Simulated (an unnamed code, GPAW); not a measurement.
## Optical response of a layer of GeBr2 (model structure)

Wanted: the polarisability per area and the absorbance of a GeBr2 (model structure) sheet. The cell was made here by substitution or stacking, whether or not such a phase is known. The cell is first relaxed with the unnamed code.

Calculated with GPAW 26.7.0; DFT, RPBE, plane-wave PAW (GPAW data sets), scalar-relativistic, RPA, optical limit.

Report form: the programs' logs are mostly left out.

**1. The structure**

The cell holds 3 atoms: 2 Br and 1 Ge. Cell: a = 3.775 Å, b = 3.775 Å, c = 30.007 Å, α = 90.0°, β = 90.0°, γ = 120.0°. All I replaced by Br in a single layer of GeI2. Vacuum lies along c. The height across the vacuum is the one that the program set for its solve, not the one typed.

**2. Relaxation**

Spectra hang on bond lengths, so the cell is first brought to its minimum.

This step: DFT, RPBE, plane-wave PAW, default files, scalar-relativistic, relaxation (unnamed code).

File input.yaml:

```yaml
crystal:
  lattice:
    - [3.7751105509, 2.9e-09, 0.0]
    - [-1.887555278, 3.2693416378, 0.0]
    - [0.0, 0.0, 19.395]
  atoms:
    - { symbol: Br, position: [0.0, 0.0, 0.58000178] }
    - { symbol: Br, position: [0.6666666667, 0.3333333333, 0.41999822] }
    - { symbol: Ge, position: [0.3333333333, 0.6666666667, 0.5] }
  periodic: [true, true, false]
kpoints:
  mp_grid: { grid: [7, 7, 1] }
scf:
  occupations: { method: fermi_dirac, width: 0.05 }
hamiltonian:
  xc: rpbe
output:
  forces: true
  stress: true
relax:
  f_tol: 0.02
  max_steps: 50
  cell: {}
```

The run is started by

```bash
> dft run input.yaml --threads 1 --pin off --max-ram 4096MiB --backend cpu --events-out ev --progress --plain --runs-dir out
```

Wall time 34 s (1 thread of Arm Neoverse V1, shared host); peak memory 0.54 GiB.

With the open boundary the program solves in a cell lengthened to 30.0 Å along the normal; volumes below are of that cell.

Relaxation path:

| step | energy less that of the first step (eV) | largest force component (eV/Å) | volume (Å³) |
| --- | --- | --- | --- |
| 1 | 0.0000 | 1.3750 | 370.34 |
| 2 | -0.3867 | 0.0076 | 383.23 |
| 3 | -0.5077 | 0.0081 | 411.44 |
| 4 | -0.5511 | 0.0060 | 439.58 |
| 5 | -0.5520 | 0.0021 | 444.37 |
| 6* | -0.5561 | 0.0023 | 444.37 |
| 7 | -0.5564 | 0.0005 | 446.61 |
| 8* | -0.5564 | 0.0006 | 446.61 |

Relaxation steps marked * repeat the geometry before them on a plane-wave basis chosen anew for their cell, so energy and pressure can jump there.

The run keeps the 12 symmetry operations that it works with, so distortions that break them were not tested.

| cell as run | before | after | change |
| --- | --- | --- | --- |
| a (Å) | 3.775 | 4.146 | +9.8 % |
| b (Å) | 3.775 | 4.146 | +9.8 % |

The atoms that moved most (Å, along periodic axes as changes of fractional coordinates times the final cell, across vacuum about the mean position):

| atom | dx | dy | dz | length |
| --- | --- | --- | --- | --- |
| Br2 | 0.000 | 0.000 | -0.054 | 0.054 |
| Br1 | 0.000 | 0.000 | 0.054 | 0.054 |

The relaxed structure:

```xyz
3
Lattice="4.1456 0.0000 0.0000 -2.0728 3.5902 0.0000 0.0000 0.0000 30.0065" Properties=species:S:1:pos:R:3
Br    0.0000    0.0000   11.3034
Br    2.0728    1.1967    8.0916
Ge    0.0000    2.3935    9.6975
```

The relaxation ends with a largest force component of 5.6e-4 eV/Å.

**3. Ground state**

The self-consistent density comes first; it also tells whether there is a gap, which decides the occupations and the need for a Drude term.

This step: DFT, RPBE, plane-wave PAW (GPAW data sets), scalar-relativistic, ground state (GPAW 26.7.0).

The cell differs from the one that the last finished run ended in (c 30.007 → 19.395 Å).

File gs.py:

```python
from ase import Atoms
from ase.dft.bandgap import bandgap
from gpaw import GPAW, PW, FermiDirac

atoms = Atoms(['Br', 'Br', 'Ge'],
              cell=[[4.145635358615, 0.000000003217, 0.000000000000],
                    [-2.072817682093, 3.590225533779, 0.000000000000],
                    [0.000000000000, 0.000000000000, 19.395000000000]],
              scaled_positions=[[0.000000000000, 0.000000000000, 0.582801877300],
                                [0.666666666667, 0.333333333333, 0.417198122700],
                                [0.333333333333, 0.666666666667, 0.500000000000]],
              pbc=[True, True, False])
atoms.calc = GPAW(mode=PW(500), xc='RPBE', kpts={'size': (6, 6, 1), 'gamma': True},
                  occupations=FermiDirac(0.05), maxiter=150, txt='gs.txt')
print('energy (eV)', atoms.get_potential_energy())
print('Fermi level (eV)', atoms.calc.get_fermi_level())
print('valence electrons', atoms.calc.get_number_of_electrons())
print('gap (eV)', bandgap(atoms.calc, output=None)[0])
print('direct gap (eV)', bandgap(atoms.calc, direct=True, output=None)[0])
atoms.calc.write('gs.gpw')
```

The run is started by

```bash
> OMP_NUM_THREADS=1 python gs.py
```

Numbers from this step:

```
energy                 : -8.773 eV
Fermi energy           : -2.651 eV
gap on the k-mesh      : 2.430 eV
direct gap on the mesh : 2.921 eV
electrons              : 18
```

There is a gap, 2.43 eV on this mesh (points off the mesh can give less), so no carriers' term is needed.

**4. Bands for the response**

At the fixed density, many empty bands are solved on the mesh of the response, since the spectrum sums over them.

This step: DFT, RPBE, plane-wave PAW (GPAW data sets), scalar-relativistic, bands at fixed density (GPAW 26.7.0).

File nscf.py:

```python
from ase.dft.bandgap import bandgap
from gpaw import GPAW, FermiDirac

calc = GPAW('gs.gpw').fixed_density(kpts={'size': (18, 18, 1), 'gamma': True}, nbands=59, convergence={'bands': 53},
                                    occupations=FermiDirac(0.001), txt='nscf.txt')
print('gap (eV)', bandgap(calc, output=None)[0])
print('direct gap (eV)', bandgap(calc, direct=True, output=None)[0])
print('top band over the Fermi level (eV)', min(calc.get_eigenvalues(kpt=k)[52] for k in range(len(calc.get_ibz_k_points()))) - calc.get_fermi_level())
calc.write('full.gpw', mode='all')
```

The run is started by

```bash
> OMP_NUM_THREADS=1 python nscf.py
```

Numbers from this step:

| Quantity | Value |
| --- | --- |
| direct gap on the mesh | 2.906 eV |

**5. Dielectric function, RPA**

Local fields let the induced charge screen the field inside the cell, which as a rule lowers ε, most along directions where the density is uneven.

This step: DFT, RPBE, plane-wave PAW (GPAW data sets), scalar-relativistic, RPA, optical limit (GPAW 26.7.0).

File df.py:

```python
from gpaw.response.df import DielectricFunction

df = DielectricFunction('full.gpw', frequencies={'type': 'nonlinear', 'domega0': 0.03, 'omega2': 8},
                        ecut=50,
                        eta=0.1,
                        nbands=53,
                        truncation='2D',
                        txt='df.txt')
for direction in ['x', 'z']:
    df.get_polarizability(xc='RPA', direction=direction, filename=f'df_{direction}.csv')
```

The run is started by

```bash
> OMP_NUM_THREADS=1 python df.py
```

Read-outs, printed or worked out from the files:

```
static polarisability along x : 2.348 Å
strongest absorbance peak     : 4.591 eV
peak absorbance               : 19.26 %
```

The absorbance of the free sheet, E ∥ x has structure finer than the step of the table below, so its rows give means over 0.5 eV, whole bins alone (the curve runs from 0 to 17.5 eV). Peaks (eV: height): 4.61: 19.2, 9.68: 7.18, 12.34: 9.02.

Values under the direct gap are tails of Lorentzian lines. Absorbance of the free sheet, E ∥ x against photon energy; means over each step:

| photon energy (eV) | absorbance of the free sheet, E ∥ x (%) |
| --- | --- |
| 0.5 | 0.00366 |
| 1.0 | 0.0150 |
| 1.5 | 0.0392 |
| 2.0 | 0.0897 |
| 2.5 | 0.219 |
| 3.0 | 1.03 |
| 3.5 | 4.73 |
| 4.0 | 11.6 |
| 4.5 | 18.0 |
| 5.0 | 12.6 |
| 5.5 | 10.4 |
| 6.0 | 7.71 |
| 6.5 | 2.03 |
| 7.0 | 1.31 |
| 7.5 | 2.15 |
| 8.0 | 2.52 |
| 8.5 | 2.48 |
| 9.0 | 4.72 |
| 9.5 | 6.43 |
| 10.0 | 6.64 |
| 10.5 | 5.58 |
| 11.0 | 4.46 |
| 11.5 | 4.65 |
| 12.0 | 5.93 |
| 12.5 | 7.56 |
| 13.0 | 4.79 |
| 13.5 | 4.09 |
| 14.0 | 4.29 |
| 14.5 | 3.69 |
| 15.0 | 3.54 |
| 15.5 | 3.40 |
| 16.0 | 3.42 |
| 16.5 | 3.09 |
| 17.0 | 2.78 |

The Im polarisability per area has structure finer than the step of the table below, so its rows give means over 1 eV, whole bins alone (the curve runs from 0 to 17.5 eV). Peaks (eV: height): E ∥ x 4.6: 8.27; E ∥ z 8.1: 0.501, 12.1: 0.389, 16.9: 0.822.

Values under the direct gap are tails of Lorentzian lines. The Im polarisability per area by photon energy; means over each step:

| photon energy (eV) | E ∥ x (Å) | E ∥ z (Å) |
| --- | --- | --- |
| 1 | 0.0236 | 4.1e-4 |
| 2 | 0.0736 | 9.8e-4 |
| 3 | 0.653 | 0.00494 |
| 4 | 5.28 | 0.00798 |
| 5 | 5.12 | 0.0200 |
| 6 | 2.09 | 0.0181 |
| 7 | 0.360 | 0.0354 |
| 8 | 0.480 | 0.297 |
| 9 | 0.823 | 0.210 |
| 10 | 1.10 | 0.166 |
| 11 | 0.705 | 0.182 |
| 12 | 0.879 | 0.298 |
| 13 | 0.652 | 0.249 |
| 14 | 0.481 | 0.405 |
| 15 | 0.383 | 0.385 |
| 16 | 0.341 | 0.571 |

Table of Re polarisability per area by photon energy:

| photon energy (eV) | E ∥ x (Å) | E ∥ z (Å) |
| --- | --- | --- |
| 0.0 | 2.35 | 0.362 |
| 0.5 | 2.37 | 0.363 |
| 1.0 | 2.46 | 0.365 |
| 1.5 | 2.61 | 0.367 |
| 2.0 | 2.87 | 0.371 |
| 2.5 | 3.34 | 0.377 |
| 3.0 | 4.35 | 0.384 |
| 3.5 | 5.89 | 0.388 |
| 4.0 | 4.97 | 0.399 |
| 4.5 | 1.44 | 0.411 |
| 5.0 | -2.62 | 0.417 |
| 5.5 | -1.61 | 0.423 |
| 6.0 | -3.37 | 0.449 |
| 6.5 | -1.71 | 0.487 |
| 7.0 | -0.865 | 0.512 |
| 7.5 | -0.408 | 0.602 |
| 8.0 | -0.321 | 0.771 |
| 8.5 | 0.0704 | 0.261 |
| 9.0 | 0.354 | 0.377 |
| 9.5 | 0.116 | 0.378 |
| 10.0 | -0.209 | 0.354 |
| 10.5 | -0.447 | 0.431 |
| 11.0 | -0.343 | 0.510 |
| 11.5 | -0.200 | 0.508 |
| 12.0 | -0.0480 | 0.469 |
| 12.5 | -0.633 | 0.386 |
| 13.0 | -0.582 | 0.538 |
| 13.5 | -0.475 | 0.530 |
| 14.0 | -0.408 | 0.460 |
| 14.5 | -0.428 | 0.425 |
| 15.0 | -0.361 | 0.449 |
| 15.5 | -0.355 | 0.554 |
| 16.0 | -0.319 | 0.569 |
| 16.5 | -0.342 | 0.475 |
| 17.0 | -0.296 | 0.266 |

**6. Summary of results**

```json
{"static polarisability along x": "2.35 Å", "strongest absorbance peak": "4.59 eV", "peak absorbance": "19.3 %"}
```

What this shows: At this level (RPBE, RPA) the GeBr2 sheet has a static in-plane polarisability of 2.35 Å and absorbs 0.1 % of green light at normal incidence. In the base run the highest peak of the absorbance is 19.3 % of normally incident light, at 4.59 eV (E ∥ x, up to 17 eV). On the mesh the gap is 2.43 eV and the least direct gap 2.91 eV, so on this mesh the band edges lie at different points. Excitons and phonon-assisted transitions are missing; RPBE gaps are as a rule too small, which pulls the onset down and the polarisability up. The sum runs over mesh points, so small or evenly spaced maxima can still be ripples of the mesh. The curves end at 17 eV, about where the summed bands run out. GPAW gives the polarisability directly, with the Coulomb interaction cut off across the sheet.

[Machine, clock and banner lines and Python warnings are left out of the logs.]

[Logs are printed without paths, hosts, clocks, repeated set-up lines and the standing remarks that a program may print on its own settings, such as how far it seeks lower states.]

[Hosts, paths, dates, database ids (printed as entryN), source tags and the programs' standing remarks are cut or masked in the printed files.]
